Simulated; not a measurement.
# The vacancy V_Br in KBr (Fm-3m) at charge −1

One charge state (−1) of a vacancy in KBr (Fm-3m), run in a cell of 54 host atoms with 1 Br taken out.

Program: an electronic-structure code. Level of theory: plane-wave PAW DFT, PBEsol; relaxation and single points of a defect supercell at fixed charge in a uniform background. Results are calculated unless marked as measured.

### 1. Set-up

The cell holds 53 atoms: 27 K and 26 Br. Cell: a = 13.895 Å, b = 13.895 Å, c = 13.895 Å, α = 60.0°, β = 60.0°, γ = 60.0°. It derives from KBr (space group Fm-3m). Nearest the centre at fractional (0.500, 0.500, 0.500): K46 at 3.27 Å, K50 at 3.27 Å, K34 at 3.27 Å, K28 at 3.27 Å, K44 at 3.27 Å, K32 at 3.27 Å, Br10 at 4.63 Å, Br22 at 4.63 Å. The cell carries charge −1.

As a file:

```xyz
53
Lattice="0.0000 9.8249 9.8249 9.8249 0.0000 9.8249 9.8249 9.8249 0.0000" Properties=species:S:1:pos:R:3 pbc="T T T"
K     0.0000    0.0000    0.0000
Br    3.2750    3.2750    3.2750
K     3.2750    3.2750    0.0000
Br    6.5499    6.5499    3.2750
K     6.5499    6.5499    0.0000
Br    9.8249    9.8249    3.2750
K     3.2750    0.0000    3.2750
Br    6.5499    3.2750    6.5499
K     6.5499    3.2750    3.2750
Br    9.8249    6.5499    6.5499
K     9.8249    6.5499    3.2750
Br   13.0999    9.8249    6.5499
K     6.5499    0.0000    6.5499
Br    9.8249    3.2750    9.8249
K     9.8249    3.2750    6.5499
Br   13.0999    6.5499    9.8249
K    13.0999    6.5499    6.5499
Br   16.3748    9.8249    9.8249
K     0.0000    3.2750    3.2750
Br    3.2750    6.5499    6.5499
K     3.2750    6.5499    3.2750
Br    6.5499    9.8249    6.5499
K     6.5499    9.8249    3.2750
Br    9.8249   13.0999    6.5499
K     3.2750    3.2750    6.5499
Br    6.5499    6.5499    9.8249
K     6.5499    6.5499    6.5499
K     9.8249    9.8249    6.5499
Br   13.0999   13.0999    9.8249
K     6.5499    3.2750    9.8249
Br    9.8249    6.5499   13.0999
K     9.8249    6.5499    9.8249
Br   13.0999    9.8249   13.0999
K    13.0999    9.8249    9.8249
Br   16.3748   13.0999   13.0999
K     0.0000    6.5499    6.5499
Br    3.2750    9.8249    9.8249
K     3.2750    9.8249    6.5499
Br    6.5499   13.0999    9.8249
K     6.5499   13.0999    6.5499
Br    9.8249   16.3748    9.8249
K     3.2750    6.5499    9.8249
Br    6.5499    9.8249   13.0999
K     6.5499    9.8249    9.8249
Br    9.8249   13.0999   13.0999
K     9.8249   13.0999    9.8249
Br   13.0999   16.3748   13.0999
K     6.5499    6.5499   13.0999
Br    9.8249    9.8249   16.3748
K     9.8249    9.8249   13.0999
Br   13.0999   13.0999   16.3748
K    13.0999   13.0999   13.0999
Br   16.3748   16.3748   16.3748
```

Known beforehand: the electronic dielectric constant, 2.62, and the static one, 5.31, from a response run on this crystal (DFPT, PBEsol) at that run's own cell.

The cell's shortest repeat is 13.9 Å.

### 2. Relaxing the atoms, PBEsol

Each atom starts 0.05 Å or so off its site in a random direction: a symmetric start keeps its symmetry, and would miss off-centre moves and Jahn–Teller distortions. Forces are taken at one point at (¼, ¼, ¼). The cell holds 1 electron more than the neutral one, with a uniform background that keeps it neutral on the whole.

Input file qm1.relax/input.yaml:

```yaml
crystal:
  lattice:
    - [0.0, 3.27496591, 3.27496591]
    - [3.27496591, 0.0, 3.27496591]
    - [3.27496591, 3.27496591, 0.0]
  atoms:
    - { symbol: K, position: [0.0, 0.0, 0.0] }
    - { symbol: Br, position: [0.5, 0.5, 0.5] }
  supercell: [3, 3, 3]
  defects: [{ vacancy: 27 }]
total_charge: -1
basis:
  ecutwfc: 420
  xc_grid: 2
hamiltonian:
  xc: pbesol
  pseudopotentials: { kind: paw, paw: { folder: soft_1 }, xc_functional: pbe }
kpoints:
  mp_grid: { grid: [1, 1, 1], shift: [0.25, 0.25, 0.25] }
scf:
  occupations: { method: fixed }
  max_iter: 60
output:
  forces: true
  charged_corrections: { epsilon: 2.62, static_epsilon: 5.31 }
relax:
  f_tol: 0.02
  max_steps: 80
  random_displacement: { amplitude: 0.05, seed: 6243 }
checkpoint:
  write: "../qm1.relax.run"
  compress: false
  write_wavefunctions: true
  write_every: 100000
```

The run is started by

```sh
dft run input.yaml --threads 4 --pin off --max-ram 15073MiB --backend cpu --events-out ev --progress --plain --runs-dir out
```

Numbers of over 12 decimals in the logs are rounded to 6 here.

Log:

```text
[... repeated set-up lines and file paths are left out, and long positions are rounded to six places ...]
Engine: dft, aarch64-unknown-linux-gnu
Pseudopotentials: kind: paw
Pseudopotential: K, paw, valence charge 9, recommended cutoff 420 eV (normal), soft_1/K.paw
Pseudopotential: Br, paw, valence charge 7, recommended cutoff 420 eV (normal), soft_1/Br.paw
Functional definition: PBEsol
  exchange = pbesol_x
  correlation = pbesol_c
Crystal: 53 atoms, lattice volume = 1896.768 Å³
Basis set: ecut = 420 eV, 37117 PW (Γ), exchange–correlation on 192×192×192 points (8 copies of the dense FFT grid, shifted against one another)
Bands: 266, of which v1, the nominal top of the filled ones, is band 213 counted from 1 (212 counted from 0)
Symmetry: 1 space group operations
k-points: 1
Non-local potential: K, projectors of the file, l = 0: 3, l = 1: 2, l = 2: 2
Non-local potential: Br, projectors of the file, l = 0: 2, l = 1: 2, l = 2: 2
PAW form: soft (Blöchl's): semilocal exchange-correlation on the pseudo side does not see the compensation charge
PAW frozen core: K, regenerated for the run's functional, and the local potential with it (the file was generated under x = pbe(κ = 0.804, μ = 0.219515), c = pbe(β = 0.066725))
PAW frozen core: Br, regenerated for the run's functional, and the local potential with it (the file was generated under x = pbe(κ = 0.804, μ = 0.219515), c = pbe(β = 0.066725))
PAW one-centre angular grid: K, 110 points (default); XC on 64 Gauss nodes
PAW one-centre angular grid: Br, 110 points (default); XC on 64 Gauss nodes
Initial density: superposition of atomic densities (chi_scale 0.1, normalization cell, long waves kept (reshape's long-wave potential 0.21 eV rms))
Initial wavefunctions: pseudopotential atomic-orbital guess
Functional: x = pbesol(κ = 0.804, μ = 0.123457), c = pbesol(β = 0.046)
SCF iter   1: F=—  HF=-112184.888610 eV  |F-HF|=—  |Δ(HF+E_count)|=         —  Δρ=3.50e-2  dr2=4.64e1  ethr=3.10e-3  ⟨swp⟩=5.0  Hψ=768  notcnv=0  defer=50
preconditioner: auto → Resta (q_TF=auto, 2.127 Å⁻¹)  ε∞=3.6  [insulator: Δε(μ)=1.574 eV  Ē_g=6.677 eV  n_scr=330 (ndim 8)  ℏωp=10.7 eV  f_vac=0.001  ε∞_Penn≈3.6]
SCF iter   2: F=—  HF=-112169.008663 eV  |F-HF|=—  |Δ(HF+E_count)|=    1.59e1  Δρ=1.21e-2  dr2=7.15e0  ethr=3.10e-3  ⟨swp⟩=4.0  Hψ=506  notcnv=0  defer=49
SCF iter   3: F=—  HF=-112166.234468 eV  |F-HF|=—  |Δ(HF+E_count)|=    2.77e0  Δρ=4.53e-3  dr2=5.86e-1  ethr=1.68e-3  ⟨swp⟩=2.0  Hψ=448  notcnv=0  defer=49
SCF iter   4: F=—  HF=-112166.202152 eV  |F-HF|=—  |Δ(HF+E_count)|=   3.23e-2  Δρ=1.18e-3  dr2=1.78e-1  ethr=1.38e-4  ⟨swp⟩=6.0  Hψ=450  notcnv=0  defer=51
SCF iter   5: F=—  HF=-112166.194252 eV  |F-HF|=—  |Δ(HF+E_count)|=   7.90e-3  Δρ=5.23e-4  dr2=1.26e-2  ethr=4.18e-5  ⟨swp⟩=5.0  Hψ=267  notcnv=0  defer=51
SCF iter   6: F=—  HF=-112166.202097 eV  |F-HF|=—  |Δ(HF+E_count)|=   7.85e-3  Δρ=1.60e-4  dr2=1.02e-3  ethr=2.95e-6  ⟨swp⟩=3.0  Hψ=299  notcnv=0  defer=51
SCF iter   7: F=—  HF=-112166.202795 eV  |F-HF|=—  |Δ(HF+E_count)|=   6.98e-4  Δρ=3.80e-5  dr2=4.32e-5  ethr=2.39e-7  ⟨swp⟩=2.0  Hψ=454  notcnv=0  defer=51
SCF iter   8: F=-112166.202833 eV  HF=-112166.202834 eV  |F-HF|=8.40e-7  |Δ(HF+E_count)|=   3.89e-5  Δρ=1.23e-5  dr2=6.78e-6  ethr=2.35e-9  ⟨swp⟩=6.0  Hψ=855  notcnv=0
SCF 1 converged in 8 iterations: F = -112166.202833 eV  dr2 = 6.78e-6
  greatest PAW one-centre occupation: 0.987 electrons in one spin orbital (limit 2), on the K atom at site 43 (counted from 0), in its partial waves of l = 0
relax step   1: F+E_penalty+E_count = -112166.20283296 eV  Δ(F+E_penalty+E_count) = +0.000e0 eV  max|allowed force component| = 1.332e-1 eV/Å  Δτ_max = 0.0000 Å  (8 SCF iters, dr2 threshold 1.00e-5 eV, accepted)
[... the SCF cycles and remarks between the steps are left out from here to the last step ...]
relax step   2: F+E_penalty+E_count = -112166.30416814 eV  Δ(F+E_penalty+E_count) = -1.013e-1 eV  max|allowed force component| = 6.687e-2 eV/Å  Δτ_max = 0.0478 Å  (6 SCF iters, dr2 threshold 1.11e-6 eV, accepted)
SCF iter   1: F=—  HF=-112166.351505 eV  |F-HF|=—  |Δ(HF+E_count)|=         —  Δρ=1.05e-3  dr2=6.33e-2  ethr=1.91e-4  ⟨swp⟩=5.0  Hψ=496  notcnv=0  defer=51
SCF iter   2: F=—  HF=-112166.337046 eV  |F-HF|=—  |Δ(HF+E_count)|=   1.45e-2  Δρ=3.58e-4  dr2=4.45e-3  ethr=1.49e-5  ⟨swp⟩=4.0  Hψ=405  notcnv=0  defer=51
SCF iter   3: F=—  HF=-112166.336036 eV  |F-HF|=—  |Δ(HF+E_count)|=   1.01e-3  Δρ=1.78e-4  dr2=7.51e-4  ethr=1.04e-6  ⟨swp⟩=3.0  Hψ=377  notcnv=0  defer=51
SCF iter   4: F=—  HF=-112166.335944 eV  |F-HF|=—  |Δ(HF+E_count)|=   9.20e-5  Δρ=4.23e-5  dr2=5.61e-5  ethr=1.76e-7  ⟨swp⟩=2.0  Hψ=362  notcnv=0  defer=51
SCF iter   5: F=—  HF=-112166.335434 eV  |F-HF|=—  |Δ(HF+E_count)|=   5.10e-4  Δρ=9.09e-6  dr2=1.96e-6  ethr=1.32e-8  ⟨swp⟩=2.0  Hψ=296  notcnv=0  defer=51
SCF iter   6: F=—  HF=-112166.335435 eV  |F-HF|=—  |Δ(HF+E_count)|=   1.61e-6  Δρ=2.96e-6  dr2=2.43e-7  ethr=4.59e-10  ⟨swp⟩=2.0  Hψ=403  notcnv=0  defer=51
SCF iter   7: F=-112166.335435 eV  HF=-112166.335435 eV  |F-HF|=1.18e-8  |Δ(HF+E_count)|=   9.30e-8  Δρ=5.67e-7  dr2=7.28e-9  ethr=2.35e-11  ⟨swp⟩=6.0  Hψ=858  notcnv=0
SCF 3 converged in 7 iterations: F = -112166.335435 eV  dr2 = 7.28e-9
relax step   3: F+E_penalty+E_count = -112166.33543545 eV  Δ(F+E_penalty+E_count) = -3.127e-2 eV  max|allowed force component| = 5.263e-3 eV/Å  Δτ_max = 0.0409 Å  (7 SCF iters, accepted)
NSCF: frozen V_eff on 1 k-points
the search or the solves at the SCF's close may have found levels that the self-consistency loop had missed (the run counts none). By its estimate they hold under 1e-12 electrons; where the run keeps them, the occupations were computed again with them
the band table was solved once a step of the walk had ended and its energy, with any forces and stress, was formed, with the checks that follow a solve (1370 applications of the Hamiltonian). They found nothing against the state; [...]
SCF converged after 7 iterations
Free energy (F): -112166.335435 eV
Harris-Foulkes:  -112166.335435 eV  (|F-HF|=1.18e-8)
Internal energy: -112166.335435 eV  (E = F + TS)
E sigma→0 (E₀):  -112166.335435 eV
Fermi energy:    5.062883 eV
--- Per-component energies (eV) ---
  E_band       = -3580.431884
  E_kinetic    = 10322.601568
  E_local      = -22073.628319  (includes V_loc(G=0)·N_el)
  E_nonlocal   = 1718.139244
  E_hartree    = 7347.677638
  E_xc         = -8701.138178
  E_vxc        = -7296.427396  (∫ρ·V_xc dr)
  E_paw        = -79567.833591  (= ΣΔE_a)
  E_vpaw       = -946.471477  (= ΣTr[D̂ρ^β])
  E_aug_tail   = -0.000149  (compensation charges beyond the density's cutoff)
  E_ewald      = -21217.465593
  E_core_change = 5.311946  (= ΣΔE_core)
  E_smearing   = -0.000000  (= −TS)
  E_closure    = -0.000000  (closes the sum)
  E_deformation_potential = -9.458358  (in the stress; not in F)
  Σ components = -112166.335435   (vs F -112166.335435, Δ=0.00e0)
--- Forces (eV/Å), atoms counted from 1 ---
  atom   1  K     -0.00082125    -0.00114050     0.00044632
  atom   2  Br     0.00039932     0.00067636    -0.00091757
  [... 25 atoms left out ...]
  atom  28  K      0.00121812     0.00223587    -0.00086349
  [... 2 atoms left out ...]
  atom  31  Br     0.00137965     0.00098292     0.00183940
  atom  32  K     -0.00085735     0.00205246    -0.00068537
  [... 1 atom left out ...]
  atom  34  K     -0.00043603    -0.00323269     0.00018026
  [... 4 atoms left out ...]
  atom  39  Br    -0.00073716     0.00401594    -0.00004036
  [... 3 atoms left out ...]
  atom  43  Br     0.00095126     0.00107553     0.00039521
  atom  44  K     -0.00097609    -0.00189504    -0.00134124
  atom  45  Br     0.00065360     0.00150581     0.00526257
  atom  46  K     -0.00219022    -0.00172643    -0.00197536
  [... 3 atoms left out ...]
  atom  50  K     -0.00115215     0.00052394    -0.00127347
  [... 3 atoms left out ...]
  max |Σ_I F_I| component: 1.53e-5 eV/Å
--- Charged-cell corrections in eV (Makov–Payne, q = -1.000 e, ε = 5.310) ---
  F (periodic)     = -112166.335435  (uncorrected; the corrections below are reported, never added to it)
  E_corr1          = +0.316370  (monopole, q²α_M/2εL)
  F Makov-Payne    = -112166.019065  (F + E_corr1; no measured alignment; for a localised charge, not one spread in a band: unchecked)
  no potential alignment in this run, which stands beside a crystal: run the host's input off dft write-host-input, and read the two finished runs by dft place-levels (neither reads a slab, a wire or a sheet, whose cell leaves a vacuum)
--- Band table (eV) ---
  k-point 0: bands = ["-26.6005", "-26.5729", "-26.5714", "-26.5665", [... 258 left out ...] "8.7750", "8.7753", "8.8519", "8.9225"]
--- Relaxed structure (3 steps of the walk, 3 accepted, 0 SCFs on fresh bases) ---
  F+E_penalty+E_count = -112166.33543545 eV   max|allowed force component| = 5.263e-3 eV/Å
  atoms:
    - { symbol: K, position: [-0.000442, 0.000187, 0.000422] }
    - { symbol: Br, position: [0.166423, 0.166939, 0.166850] }
    [... 25 atoms left out ...]
    - { symbol: K, position: [0.335392, 0.336157, 0.664330] }
    [... 2 atoms left out ...]
    - { symbol: Br, position: [0.499553, 0.835361, 0.165012] }
    - { symbol: K, position: [0.335248, 0.664635, 0.335880] }
    [... 1 atom left out ...]
    - { symbol: K, position: [0.335515, 0.664416, 0.664677] }
    [... 4 atoms left out ...]
    - { symbol: Br, position: [0.834639, 0.165213, 0.500183] }
    [... 3 atoms left out ...]
    - { symbol: Br, position: [0.834889, 0.500231, 0.164872] }
    - { symbol: K, position: [0.663912, 0.336155, 0.336014] }
    - { symbol: Br, position: [0.834730, 0.500102, 0.500345] }
    - { symbol: K, position: [0.663926, 0.335972, 0.664708] }
    [... 3 atoms left out ...]
    - { symbol: K, position: [0.663832, 0.664558, 0.335997] }
    [... 3 atoms left out ...]
```

It took 70 s on 4 threads of Arm Neoverse V1, shared host; peak memory 2.9 GiB; 4.4 min of CPU time.

The steps of the relaxation:

```csv
step,energy less that of the first step (eV),largest force component (eV/Å)
1,0.0000,0.1332
2,-0.1013,0.0669
3,-0.1326,0.0053
```

The atoms that moved most (Å, from the sites as typed, ahead of the random displacement, the mean shift of all atoms taken out):

```
atom      dx      dy      dz  length
 K28   0.000  -0.001   0.049   0.049
 K44   0.049   0.001   0.002   0.049
 K50   0.001   0.000  -0.047   0.047
 K34  -0.047   0.003   0.001   0.047
 K32   0.000   0.045   0.000   0.045
 K46   0.002  -0.045   0.000   0.045
Br43  -0.020  -0.001   0.019   0.028
Br24   0.001   0.019  -0.019   0.027
```

The largest force component ends at 0.0053 eV/Å, within the tolerance of 0.02 eV/Å. The energy fell by 0.13 eV, counted from the randomly displaced start.

The atoms nearest to the centre after the run:

```csv
atom,distance (Å)
K44,3.221
K50,3.226
K28,3.227
K46,3.229
K32,3.231
K34,3.233
Br39,4.651
Br22,4.652
Br26,4.654
Br45,4.654
Br43,4.655
Br31,4.657
Br24,4.658
Br16,4.659
Br10,4.659
Br29,4.659
```

(Continued in part 2 of 2.)

[Logs are printed without paths, hosts, clocks, repeated set-up lines and the standing remarks that a program may print on its own settings, such as how far it seeks lower states.]

[Hosts, paths, dates, database ids (printed as entryN), source tags and the programs' standing remarks are cut or masked in the printed files.]

[A defect's name tells the site on which it was built; relaxed atoms can leave that site.]

[For some hosts the program warned that the k-mesh of the response run may be too coarse for force constants and the static dielectric constant; such warnings are not shown here.]
